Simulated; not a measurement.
# The substitutional impurity Ge_Si in Si3N4 (P6_3/m) at charge +1

Aim: the structure, spin and electronic states of Ge_Si in Si3N4 (P6_3/m) with charge +1. The model is a cell of 126 host atoms with 1 Si taken out and 1 Ge put in.

Main program and level: unnamed code; plane-wave PAW DFT, PBEsol; relaxation and single points of a defect supercell at fixed charge in a uniform background.

**1. Starting point**

The cell holds 126 atoms: 53 Si, 72 N and 1 Ge. Cell: a = 13.206 Å, b = 13.206 Å, c = 8.731 Å, α = 90.0°, β = 90.0°, γ = 120.0°. It derives from Si3N4 (space group P6_3/m). Nearest the centre at fractional (0.353, 0.473, 0.583): Ge44 at 0.00 Å, N62 at 1.73 Å, N113 at 1.74 Å, N71 at 1.74 Å, N67 at 1.74 Å, Si86 at 2.91 Å, Si2 at 2.91 Å, Si56 at 3.00 Å. The cell carries charge +1.

Screening for the image-charge correction: ε∞ = (4.29, 4.29, 4.37), ε0 = (8.29, 8.29, 8.25), from a response run on this crystal (DFPT, PBEsol) at that run's own cell.

The cell's shortest repeat is 8.7 Å.

The run is spin-polarised, with the moment locked to 1 μB.

**2. Relaxing the atoms, PBEsol**

Random displacements of about 0.05 Å break the site symmetry at the start, so that the relaxation can reach a distorted minimum if there is one. Forces are taken at one point at (¼, ¼, ¼). The cell holds 1 electron fewer than the neutral one, with a uniform background that keeps it neutral on the whole. The electron count is odd, so at least one spin is unpaired; this run locks the moment at 1 μB.

Input file qp1_M1.relax/input.yaml:

```yaml
crystal:
  lattice:
    - [11.43668588, 6.60297367, 0.0]
    - [-11.43668588, 6.60297367, 0.0]
    - [0.0, 0.0, 2.91025578]
  atoms:
    - { symbol: Si, position: [0.01950046, 0.80655545, 0.75] }
    - { symbol: Si, position: [0.3528338, 0.47322211, 0.75] }
    - { symbol: Si, position: [0.68616713, 0.13988878, 0.75] }
    - { symbol: Si, position: [0.21294502, 0.01950046, 0.25] }
    - { symbol: Si, position: [0.54627835, 0.68616713, 0.25] }
    - { symbol: Si, position: [0.87961168, 0.3528338, 0.25] }
    - { symbol: Si, position: [0.13988878, 0.45372165, 0.25] }
    - { symbol: Si, position: [0.47322211, 0.12038832, 0.25] }
    - { symbol: Si, position: [0.80655545, 0.78705498, 0.25] }
    - { symbol: Si, position: [0.19344455, 0.21294502, 0.75] }
    - { symbol: Si, position: [0.52677789, 0.87961168, 0.75] }
    - { symbol: Si, position: [0.86011122, 0.54627835, 0.75] }
    - { symbol: Si, position: [0.12038832, 0.6471662, 0.75] }
    - { symbol: Si, position: [0.45372165, 0.31383287, 0.75] }
    - { symbol: Si, position: [0.78705498, 0.98049954, 0.75] }
    - { symbol: Si, position: [0.31383287, 0.86011122, 0.25] }
    - { symbol: Si, position: [0.6471662, 0.52677789, 0.25] }
    - { symbol: Si, position: [0.98049954, 0.19344455, 0.25] }
    - { symbol: "N", position: [0.0, 0.66666667, 0.75] }
    - { symbol: "N", position: [0.33333333, 0.33333333, 0.75] }
    - { symbol: "N", position: [0.66666667, 0.0, 0.75] }
    - { symbol: "N", position: [0.0, 0.33333333, 0.25] }
    - { symbol: "N", position: [0.33333333, 0.0, 0.25] }
    - { symbol: "N", position: [0.66666667, 0.66666667, 0.25] }
    - { symbol: "N", position: [0.21345843, 0.45653274, 0.75] }
    - { symbol: "N", position: [0.54679176, 0.12319941, 0.75] }
    - { symbol: "N", position: [0.8801251, 0.78986608, 0.75] }
    - { symbol: "N", position: [0.09025902, 0.8801251, 0.25] }
    - { symbol: "N", position: [0.42359235, 0.54679176, 0.25] }
    - { symbol: "N", position: [0.75692569, 0.21345843, 0.25] }
    - { symbol: "N", position: [0.12319941, 0.57640765, 0.25] }
    - { symbol: "N", position: [0.45653274, 0.24307431, 0.25] }
    - { symbol: "N", position: [0.78986608, 0.90974098, 0.25] }
    - { symbol: "N", position: [0.21013392, 0.09025902, 0.75] }
    - { symbol: "N", position: [0.54346726, 0.75692569, 0.75] }
    - { symbol: "N", position: [0.87680059, 0.42359235, 0.75] }
    - { symbol: "N", position: [0.1198749, 0.21013392, 0.25] }
    - { symbol: "N", position: [0.45320824, 0.87680059, 0.25] }
    - { symbol: "N", position: [0.78654157, 0.54346726, 0.25] }
    - { symbol: "N", position: [0.24307431, 0.78654157, 0.75] }
    - { symbol: "N", position: [0.57640765, 0.45320824, 0.75] }
    - { symbol: "N", position: [0.90974098, 0.1198749, 0.75] }
  supercell: [1, 1, 3]
  defects: [{ substitution: { at: 43, symbol: Ge } }]
total_charge: 1
basis:
  ecutwfc: 420
  xc_grid: 2
hamiltonian:
  xc: pbesol
  pseudopotentials: { kind: paw, paw: { folder: soft_1 }, xc_functional: pbe }
kpoints:
  mp_grid: { grid: [1, 1, 1], shift: [0.25, 0.25, 0.25] }
magnetization:
  spin_polarized: true
  initial_magnetization: 1
  spin_locking: { lock_magnetization: hard }
scf:
  occupations: { method: fixed }
  max_iter: 80
output:
  forces: true
  charged_corrections: { epsilon: [4.29, 4.29, 4.37], static_epsilon: [8.29, 8.29, 8.25] }
relax:
  f_tol: 0.02
  max_steps: 80
  random_displacement: { amplitude: 0.05, seed: 552 }
checkpoint:
  write: "../qp1_M1.relax.run"
  compress: false
  write_wavefunctions: true
  write_every: 100000
```

The run is started by

```bash
dft run input.yaml --threads 8 --pin off --max-ram 22609MiB --backend cpu --events-out ev --progress --plain --runs-dir out
```

Numbers of over 12 decimals in the logs are rounded to 6 here.

What it wrote:

```text
[... repeated set-up lines and file paths are left out, and long positions are rounded to six places ...]
Engine: dft, aarch64-unknown-linux-gnu
Pseudopotentials: kind: paw
Pseudopotential: Si, paw, valence charge 4, recommended cutoff 420 eV (normal), soft_1/Si.paw
Pseudopotential: N, paw, valence charge 5, recommended cutoff 420 eV (normal), soft_1/N.paw
Pseudopotential: Ge, paw, valence charge 14, recommended cutoff 420 eV (normal), soft_1/Ge.paw
Functional definition: PBEsol
  exchange = pbesol_x
  correlation = pbesol_c
Crystal: 126 atoms, lattice volume = 1318.628 Å³
Basis set: ecut = 420 eV, 25805 PW (Γ), exchange–correlation on 180×180×120 points (8 copies of the dense FFT grid, shifted against one another)
Bands: 419, of which v1, the nominal top of the filled ones, is band 293 counted from 1 (292 counted from 0)
Symmetry: 1 space group operations
k-points: 1
Non-local potential: Si, projectors of the file, l = 0: 2, l = 1: 2, l = 2: 1
Non-local potential: N, projectors of the file, l = 0: 2, l = 1: 2, l = 2: 1
Non-local potential: Ge, projectors of the file, l = 0: 2, l = 1: 2, l = 2: 3, l = 3: 1
PAW form: soft (Blöchl's): semilocal exchange-correlation on the pseudo side does not see the compensation charge
PAW frozen core: Si, regenerated for the run's functional, and the local potential with it (the file was generated under x = pbe(κ = 0.804, μ = 0.219515), c = pbe(β = 0.066725))
PAW frozen core: N, regenerated for the run's functional, and the local potential with it (the file was generated under x = pbe(κ = 0.804, μ = 0.219515), c = pbe(β = 0.066725))
PAW frozen core: Ge, regenerated for the run's functional, and the local potential with it (the file was generated under x = pbe(κ = 0.804, μ = 0.219515), c = pbe(β = 0.066725))
PAW one-centre angular grid: Si, 110 points (default); XC on 64 Gauss nodes
PAW one-centre angular grid: N, 110 points (default); XC on 64 Gauss nodes
PAW one-centre angular grid: Ge, 590 points (default); XC on 64 Gauss nodes
Initial density: superposition of atomic densities (chi_scale 0.1, normalization cell, long waves kept (reshape's long-wave potential 0.19 eV rms))
Starting moments: Σ|m| = 1 μB on 126 of 126 sites
Initial wavefunctions: pseudopotential atomic-orbital guess
Functional: x = pbesol(κ = 0.804, μ = 0.123457), c = pbesol(β = 0.046)
SCF iter   1: F=—  HF=-64694.395992 eV  |F-HF|=—  |Δ(HF+E_count)|=         —  Δρ=7.49e-2 (↑7.49e-2 ↓7.43e-2)  dr2=3.08e2  dr2_m=3.76e-2  M=1.000 μB ∫|m|=1.011 μB  β_m=0.30  ethr=3.10e-3  ⟨swp⟩=6.0  Hψ=3308  notcnv=0  defer=248
preconditioner: auto → Resta (q_TF=auto, 2.383 Å⁻¹)  ε∞=3.5  [insulator: Δε(μ)=0.050 eV  Ē_g=15.365 eV  n_scr=282 (ndim 8)  ℏωp=24.5 eV  f_vac=0.011  ε∞_Penn≈3.5]
spin=Collinear: Resta preconditioning applied to the charge; magnetization (m = ρ↑ − ρ↓) channel mixes plain (no charge-response kernel on spin).
SCF iter   2: F=—  HF=-64619.563797 eV  |F-HF|=—  |Δ(HF+E_count)|=    7.48e1  Δρ=3.83e-2 (↑3.83e-2 ↓3.82e-2)  dr2=7.89e1  dr2_m=4.85e-2  M=1.000 μB ∫|m|=1.023 μB  β_m=0.44  ethr=3.10e-3  ⟨swp⟩=3.0  Hψ=1445  notcnv=0  defer=245
SCF iter   3: F=—  HF=-64597.378275 eV  |F-HF|=—  |Δ(HF+E_count)|=    2.22e1  Δρ=1.50e-2 (↑1.41e-2 ↓1.50e-2)  dr2=6.78e0  dr2_m=4.90e-2  M=1.000 μB ∫|m|=1.076 μB  β_m=0.62  ethr=3.10e-3  ⟨swp⟩=4.0  Hψ=1618  notcnv=0  defer=248
SCF iter   4: F=—  HF=-64596.947675 eV  |F-HF|=—  |Δ(HF+E_count)|=   4.31e-1  Δρ=1.19e-2 (↑5.71e-3 ↓1.19e-2)  dr2=5.47e0  dr2_m=2.10e-1  M=1.000 μB ∫|m|=1.172 μB  β_m=0.55  ethr=1.16e-3  ⟨swp⟩=3.5  Hψ=1178  notcnv=0  defer=247
SCF iter   5: F=—  HF=-64596.301299 eV  |F-HF|=—  |Δ(HF+E_count)|=   6.46e-1  Δρ=4.07e-3 (↑1.51e-3 ↓4.07e-3)  dr2=7.09e-1  dr2_m=3.38e-2  M=1.000 μB ∫|m|=1.108 μB  β_m=0.48  ethr=9.36e-4  ⟨swp⟩=3.0  Hψ=872  notcnv=0  defer=249
SCF iter   6: F=—  HF=-64596.241644 eV  |F-HF|=—  |Δ(HF+E_count)|=   5.97e-2  Δρ=1.59e-3 (↑1.03e-3 ↓1.59e-3)  dr2=9.55e-2  dr2_m=4.81e-3  M=1.000 μB ∫|m|=1.071 μB  β_m=0.74  ethr=1.21e-4  ⟨swp⟩=4.5  Hψ=997  notcnv=0  defer=249
SCF iter   7: F=—  HF=-64596.272475 eV  |F-HF|=—  |Δ(HF+E_count)|=   3.08e-2  Δρ=1.70e-3 (↑6.93e-4 ↓1.70e-3)  dr2=1.05e-1  dr2_m=5.94e-3  M=1.000 μB ∫|m|=1.086 μB  β_m=0.66  ethr=1.63e-5  ⟨swp⟩=4.0  Hψ=1202  notcnv=0  defer=249
SCF iter   8: F=—  HF=-64596.273897 eV  |F-HF|=—  |Δ(HF+E_count)|=   1.42e-3  Δρ=9.63e-4 (↑3.60e-4 ↓9.63e-4)  dr2=3.82e-2  dr2_m=1.81e-3  M=1.000 μB ∫|m|=1.084 μB  β_m=0.58  ethr=1.63e-5  ⟨swp⟩=4.0  Hψ=1044  notcnv=0  defer=249
SCF iter   9: F=—  HF=-64596.273337 eV  |F-HF|=—  |Δ(HF+E_count)|=   5.60e-4  Δρ=3.83e-4 (↑1.91e-4 ↓3.83e-4)  dr2=6.51e-3  dr2_m=2.75e-4  M=1.000 μB ∫|m|=1.084 μB  β_m=0.56  ethr=6.53e-6  ⟨swp⟩=4.0  Hψ=716  notcnv=0  defer=249
SCF iter  10: F=—  HF=-64596.273804 eV  |F-HF|=—  |Δ(HF+E_count)|=   4.67e-4  Δρ=1.88e-4 (↑7.67e-5 ↓1.88e-4)  dr2=1.35e-3  dr2_m=8.23e-5  M=1.000 μB ∫|m|=1.084 μB  β_m=0.61  ethr=1.11e-6  ⟨swp⟩=2.0  Hψ=1013  notcnv=0  defer=249
SCF iter  11: F=—  HF=-64596.274422 eV  |F-HF|=—  |Δ(HF+E_count)|=   6.18e-4  Δρ=1.17e-4 (↑4.81e-5 ↓1.17e-4)  dr2=4.75e-4  dr2_m=2.89e-5  M=1.000 μB ∫|m|=1.084 μB  β_m=0.60  ethr=2.30e-7  ⟨swp⟩=2.0  Hψ=1036  notcnv=0  defer=249
SCF iter  12: F=—  HF=-64596.274585 eV  |F-HF|=—  |Δ(HF+E_count)|=   1.63e-4  Δρ=5.83e-5 (↑2.40e-5 ↓5.83e-5)  dr2=1.35e-4  dr2_m=8.50e-6  M=1.000 μB ∫|m|=1.084 μB  β_m=0.59  ethr=8.11e-8  ⟨swp⟩=2.0  Hψ=873  notcnv=0  defer=249
SCF iter  13: F=—  HF=-64596.274636 eV  |F-HF|=—  |Δ(HF+E_count)|=   5.13e-5  Δρ=8.00e-5 (↑1.53e-5 ↓8.00e-5)  dr2=2.53e-4  dr2_m=1.63e-5  M=1.000 μB ∫|m|=1.084 μB  β_m=0.44  ethr=2.30e-8  ⟨swp⟩=2.0  Hψ=864  notcnv=0  defer=249
SCF iter  14: F=—  HF=-64596.274635 eV  |F-HF|=—  |Δ(HF+E_count)|=   1.26e-6  Δρ=2.28e-5 (↑9.86e-6 ↓2.28e-5)  dr2=2.41e-5  dr2_m=1.00e-6  M=1.000 μB ∫|m|=1.084 μB  β_m=0.44  ethr=2.30e-8  ⟨swp⟩=1.0  Hψ=593  notcnv=0  defer=249
SCF iter  15: F=—  HF=-64596.274639 eV  |F-HF|=—  |Δ(HF+E_count)|=   4.52e-6  Δρ=9.33e-6 (↑5.05e-6 ↓9.33e-6)  dr2=3.34e-6  dr2_m=1.56e-7  M=1.000 μB ∫|m|=1.084 μB  β_m=0.46  ethr=1.71e-9  ⟨swp⟩=3.0  Hψ=1870  notcnv=0
SCF iter  16: F=—  HF=-64596.274641 eV  |F-HF|=—  |Δ(HF+E_count)|=   2.07e-6  Δρ=5.35e-6 (↑2.58e-6 ↓5.35e-6)  dr2=1.01e-6  dr2_m=6.36e-8  M=1.000 μB ∫|m|=1.084 μB  β_m=0.46  ethr=5.72e-10  ⟨swp⟩=3.0  Hψ=1777  notcnv=0
SCF iter  17: F=-64596.274642 eV  HF=-64596.274642 eV  |F-HF|=3.01e-8  |Δ(HF+E_count)|=   4.44e-7  Δρ=2.17e-6 (↑1.10e-6 ↓2.17e-6)  dr2=1.50e-7  dr2_m=1.26e-8  M=1.000 μB ∫|m|=1.084 μB  ethr=1.73e-10  ⟨swp⟩=2.0  Hψ=1421  notcnv=0
SCF 1 converged in 17 iterations: F = -64596.274642 eV  dr2 = 1.50e-7
[...]
relax step   3: F+E_penalty+E_count = -64601.74955772 eV  Δ(F+E_penalty+E_count) = -1.963e0 eV  max|allowed force component| = 2.102e-1 eV/Å  Δτ_max = 0.0688 Å  (9 SCF iters, dr2 threshold 1.00e-4 eV, accepted)
relax step   4: F+E_penalty+E_count = -64601.76948668 eV  Δ(F+E_penalty+E_count) = -1.993e-2 eV  max|allowed force component| = 4.697e-2 eV/Å  Δτ_max = 0.0140 Å  (9 SCF iters, dr2 threshold 2.76e-6 eV, accepted)
SCF iter   1: F=—  HF=-64601.770748 eV  |F-HF|=—  |Δ(HF+E_count)|=         —  Δρ=1.36e-4 (↑1.01e-4 ↓1.36e-4)  dr2=7.11e-4  dr2_m=2.31e-5  M=1.000 μB ∫|m|=1.082 μB  β_m=0.30  ethr=7.77e-7  ⟨swp⟩=4.5  Hψ=1596  notcnv=0  defer=249
SCF iter   2: F=—  HF=-64601.770638 eV  |F-HF|=—  |Δ(HF+E_count)|=   1.10e-4  Δρ=6.99e-5 (↑6.99e-5 ↓6.98e-5)  dr2=2.37e-4  dr2_m=1.72e-6  M=1.000 μB ∫|m|=1.082 μB  β_m=0.41  ethr=1.22e-7  ⟨swp⟩=1.0  Hψ=854  notcnv=0  defer=246
SCF iter   3: F=—  HF=-64601.770557 eV  |F-HF|=—  |Δ(HF+E_count)|=   8.03e-5  Δρ=4.84e-5 (↑3.68e-5 ↓4.84e-5)  dr2=8.80e-5  dr2_m=3.67e-6  M=1.000 μB ∫|m|=1.082 μB  β_m=0.51  ethr=4.05e-8  ⟨swp⟩=2.5  Hψ=1178  notcnv=0  defer=245
SCF iter   4: F=—  HF=-64601.770092 eV  |F-HF|=—  |Δ(HF+E_count)|=   4.66e-4  Δρ=2.04e-5 (↑1.07e-5 ↓2.04e-5)  dr2=1.77e-5  dr2_m=7.24e-7  M=1.000 μB ∫|m|=1.082 μB  β_m=0.46  ethr=1.50e-8  ⟨swp⟩=2.0  Hψ=1178  notcnv=0  defer=245
SCF iter   5: F=—  HF=-64601.770090 eV  |F-HF|=—  |Δ(HF+E_count)|=   1.52e-6  Δρ=8.12e-6 (↑6.27e-6 ↓8.12e-6)  dr2=2.44e-6  dr2_m=1.42e-7  M=1.000 μB ∫|m|=1.082 μB  β_m=0.58  ethr=3.02e-9  ⟨swp⟩=2.0  Hψ=725  notcnv=0  defer=245
SCF iter   6: F=—  HF=-64601.770090 eV  |F-HF|=—  |Δ(HF+E_count)|=   7.06e-9  Δρ=5.80e-6 (↑2.96e-6 ↓5.80e-6)  dr2=1.50e-6  dr2_m=6.38e-8  M=1.000 μB ∫|m|=1.082 μB  β_m=0.52  ethr=4.17e-10  ⟨swp⟩=2.0  Hψ=1007  notcnv=0  defer=245
SCF iter   7: F=—  HF=-64601.770090 eV  |F-HF|=—  |Δ(HF+E_count)|=   1.05e-7  Δρ=2.30e-6 (↑1.06e-6 ↓2.30e-6)  dr2=2.07e-7  dr2_m=1.20e-8  M=1.000 μB ∫|m|=1.082 μB  β_m=0.49  ethr=2.56e-10  ⟨swp⟩=2.5  Hψ=940  notcnv=0  defer=245
iter 8 did not close the SCF: its close was put off for a magnetic moment that had not settled (scf_convergence_deferred on its scf_iter line)
SCF iter   8: F=-64601.770090 eV  HF=-64601.770090 eV  |F-HF|=4.34e-9  |Δ(HF+E_count)|=   3.11e-9  Δρ=8.19e-7 (↑6.22e-7 ↓8.19e-7)  dr2=2.68e-8  dr2_m=1.12e-9  M=1.000 μB ∫|m|=1.082 μB  β_m=0.57  ethr=1.71e-11  ⟨swp⟩=3.0  Hψ=2012  notcnv=0
SCF iter   9: F=-64601.770090 eV  HF=-64601.770090 eV  |F-HF|=1.18e-9  |Δ(HF+E_count)|=   9.32e-9  Δρ=4.39e-7 (↑3.43e-7 ↓4.39e-7)  dr2=1.00e-8  dr2_m=2.41e-10  M=1.000 μB ∫|m|=1.082 μB  ethr=4.58e-12  ⟨swp⟩=1.0  Hψ=2024  notcnv=0
SCF 5 converged in 9 iterations: F = -64601.770090 eV  dr2 = 1.00e-8
relax step   5: F+E_penalty+E_count = -64601.77009002 eV  Δ(F+E_penalty+E_count) = -6.033e-4 eV  max|allowed force component| = 1.086e-2 eV/Å  Δτ_max = 0.0021 Å  (9 SCF iters, accepted)
NSCF: frozen V_eff on 1 k-points
the band table was solved once a step of the walk had ended and its energy, with any forces and stress, was formed, with the checks that follow a solve (4443 applications of the Hamiltonian). They found nothing against the state; [...]
SCF converged after 9 iterations
Stability checked in part: among states of this total moment the steps that led to this state did not find it unstable. No probe was made; neither looks for a lower state of another moment (fixed_total_moment; see scf.lower_state_search)
Magnetization: 1.0000 μB (293.0000 up, 292.0000 down)
Absolute magnetization: 1.0837 μB (∫|ρ↑−ρ↓|, with the PAW one-centre terms)
Spin contamination: 0.0003 ħ² per cell (⟨S²⟩ above its minimum at these occupations)
Per-site moments (μB) at R_I (Å): [(-8.00882943463986e-5, 0.714886), (-9.182472436983523e-5, 0.709538), (-8.161579508134825e-5, 0.714545), [... 123 left out ...]
Free energy (F): -64601.770090 eV
Harris-Foulkes:  -64601.770090 eV  (|F-HF|=1.18e-9)
Internal energy: -64601.770090 eV  (E = F + TS)
E sigma→0 (E₀):  -64601.770090 eV
Fermi energy:    7.892177 (↑ 7.892177, ↓ 7.891521) eV
--- Per-component energies (eV) ---
  E_band       = 334.936425
  E_kinetic    = 11984.373312
  E_local      = -21129.030030  (includes V_loc(G=0)·N_el)
  E_nonlocal   = 3875.375670
  E_hartree    = 7817.983000
  E_xc         = -7377.273432
  E_vxc        = -8133.757324  (∫ρ·V_xc dr)
  E_paw        = -37275.267493  (= ΣΔE_a)
  E_vpaw       = -1898.056431  (= ΣTr[D̂ρ^β])
  E_aug_tail   = 0.064505  (compensation charges beyond the density's cutoff)
  E_ewald      = -22502.609391
  E_core_change = 4.613770  (= ΣΔE_core)
  E_smearing   = -0.000000  (= −TS)
  E_closure    = -0.000000  (closes the sum)
  E_deformation_potential = 16.329934  (in the stress; not in F)
  Σ components = -64601.770090   (vs F -64601.770090, Δ=0.00e0)
--- Forces (eV/Å), atoms counted from 1 ---
  atom   1  Si     0.00006570     0.00076123     0.00127624
  atom   2  Si     0.00189576    -0.00442974    -0.00123212
  [... 41 atoms left out ...]
  atom  44  Ge     0.00237420    -0.00342367     0.00511746
  [... 2 atoms left out ...]
  atom  47  Si     0.00169112     0.00365611     0.00126086
  [... 4 atoms left out ...]
  atom  52  Si     0.00088894    -0.01085717    -0.00005258
  [... 3 atoms left out ...]
  atom  56  Si     0.00648039     0.00044299     0.00096704
  [... 5 atoms left out ...]
  atom  62  N     -0.00649232     0.00763599     0.00012618
  [... 4 atoms left out ...]
  atom  67  N      0.00015663    -0.00004877    -0.00043179
  [... 3 atoms left out ...]
  atom  71  N     -0.00076901     0.00043349    -0.00265578
  [... 14 atoms left out ...]
  atom  86  Si    -0.00016564    -0.00129297    -0.00288186
  [... 26 atoms left out ...]
  atom 113  N      0.00111490     0.00090157     0.00045213
  [... 13 atoms left out ...]
  max |Σ_I F_I| component: 1.58e-5 eV/Å
--- Charged-cell corrections in eV (Makov–Payne, q = +1.000 e, ε = [8.290, 8.290, 8.250]) ---
  F (periodic)     = -64601.770090  (uncorrected; the corrections below are reported, never added to it)
  E_corr1          = +0.218289  (monopole, q²α_M/2ε̄L, of the cell on which ε is isotropic)
  F Makov-Payne    = -64601.551801  (F + E_corr1; no measured alignment; for a localised charge, not one spread in a band: unchecked)
  no potential alignment in this run, which stands beside a crystal: run the host's input off dft write-host-input, and read the two finished runs by dft place-levels (neither reads a slab, a wire or a sheet, whose cell leaves a vacuum)
--- Band table (eV) ---
  k-point 0 ↑: bands = ["-16.3261", "-16.3142", "-16.2897", "-16.1787", [... 411 left out ...] "17.1985", "17.2367", "17.2501", "17.2565"]
  k-point 0 ↓: bands = ["-16.3259", "-16.3140", "-16.2894", "-16.1788", [... 411 left out ...] "17.2038", "17.2427", "17.2554", "17.2619"]
--- Relaxed structure (5 steps of the walk, 5 accepted, 0 SCFs on fresh bases) ---
  F+E_penalty+E_count = -64601.77009002 eV   max|allowed force component| = 1.086e-2 eV/Å
  atoms:
    - { symbol: Si, position: [0.019836, 0.806786, 0.249748] }
    - { symbol: Si, position: [0.352902, 0.474126, 0.248060] }
    [... 41 atoms left out ...]
    - { symbol: Ge, position: [0.354863, 0.474180, 0.583433] }
    [... 2 atoms left out ...]
    - { symbol: Si, position: [0.549279, 0.689057, 0.415244] }
    [... 4 atoms left out ...]
    - { symbol: Si, position: [0.191755, 0.209792, 0.583406] }
    [... 3 atoms left out ...]
    - { symbol: Si, position: [0.455626, 0.312354, 0.583548] }
    [... 5 atoms left out ...]
    - { symbol: N, position: [0.332776, 0.326434, 0.583440] }
    [... 4 atoms left out ...]
    - { symbol: N, position: [0.207812, 0.454952, 0.583496] }
    [... 3 atoms left out ...]
    - { symbol: N, position: [0.427494, 0.550877, 0.408391] }
    [... 14 atoms left out ...]
    - { symbol: Si, position: [0.352887, 0.474123, 0.918797] }
    [... 26 atoms left out ...]
    - { symbol: N, position: [0.427443, 0.550901, 0.758438] }
    [... 13 atoms left out ...]
```

It took 4 min on 8 threads of Arm Neoverse V2, shared host; peak memory 5.7 GiB.

Step by step:

```tsv
step	energy less that of the first step (eV)	largest force component (eV/Å)
1	0.0000	4.7413
2	-3.5116	2.4379
3	-5.4749	0.2102
4	-5.4948	0.0470
5	-5.4954	0.0109
```

The atoms that moved most (Å, from the sites as typed, ahead of the random displacement, the mean shift of all atoms taken out):

```tsv
atom	dx	dy	dz	length
N71	-0.004	0.050	-0.073	0.089
N113	-0.004	0.050	0.073	0.088
N62	0.071	-0.052	0.000	0.088
N67	-0.048	-0.050	0.000	0.069
Si47	0.000	0.036	-0.013	0.039
Si89	-0.001	0.036	0.012	0.038
Si52	0.015	-0.034	0.000	0.038
N35	0.002	0.036	-0.009	0.038
```

The largest force component ends at 0.0109 eV/Å, within the tolerance of 0.02 eV/Å. The energy fell by 5.50 eV, counted from the randomly displaced start.

Neighbours of Ge44 at the end:

```tsv
atom	distance (Å)
N113	1.819
N71	1.819
N62	1.823
N67	1.828
Si86	2.928
Si2	2.928
Si56	3.030
Si52	3.051
N83	3.059
Si89	3.084
Si47	3.085
Si49	3.103
Si91	3.103
```

(Part 1 of 2 ends here.)

[Logs are printed without paths, hosts, clocks, repeated set-up lines and the standing remarks that a program may print on its own settings, such as how far it seeks lower states.]

[Hosts, paths, dates, database ids (printed as entryN), source tags and the programs' standing remarks are cut or masked in the printed files.]

[A defect's name tells the site on which it was built; relaxed atoms can leave that site.]

[For some hosts the program warned that the k-mesh of the response run may be too coarse for force constants and the static dielectric constant; such warnings are not shown here.]
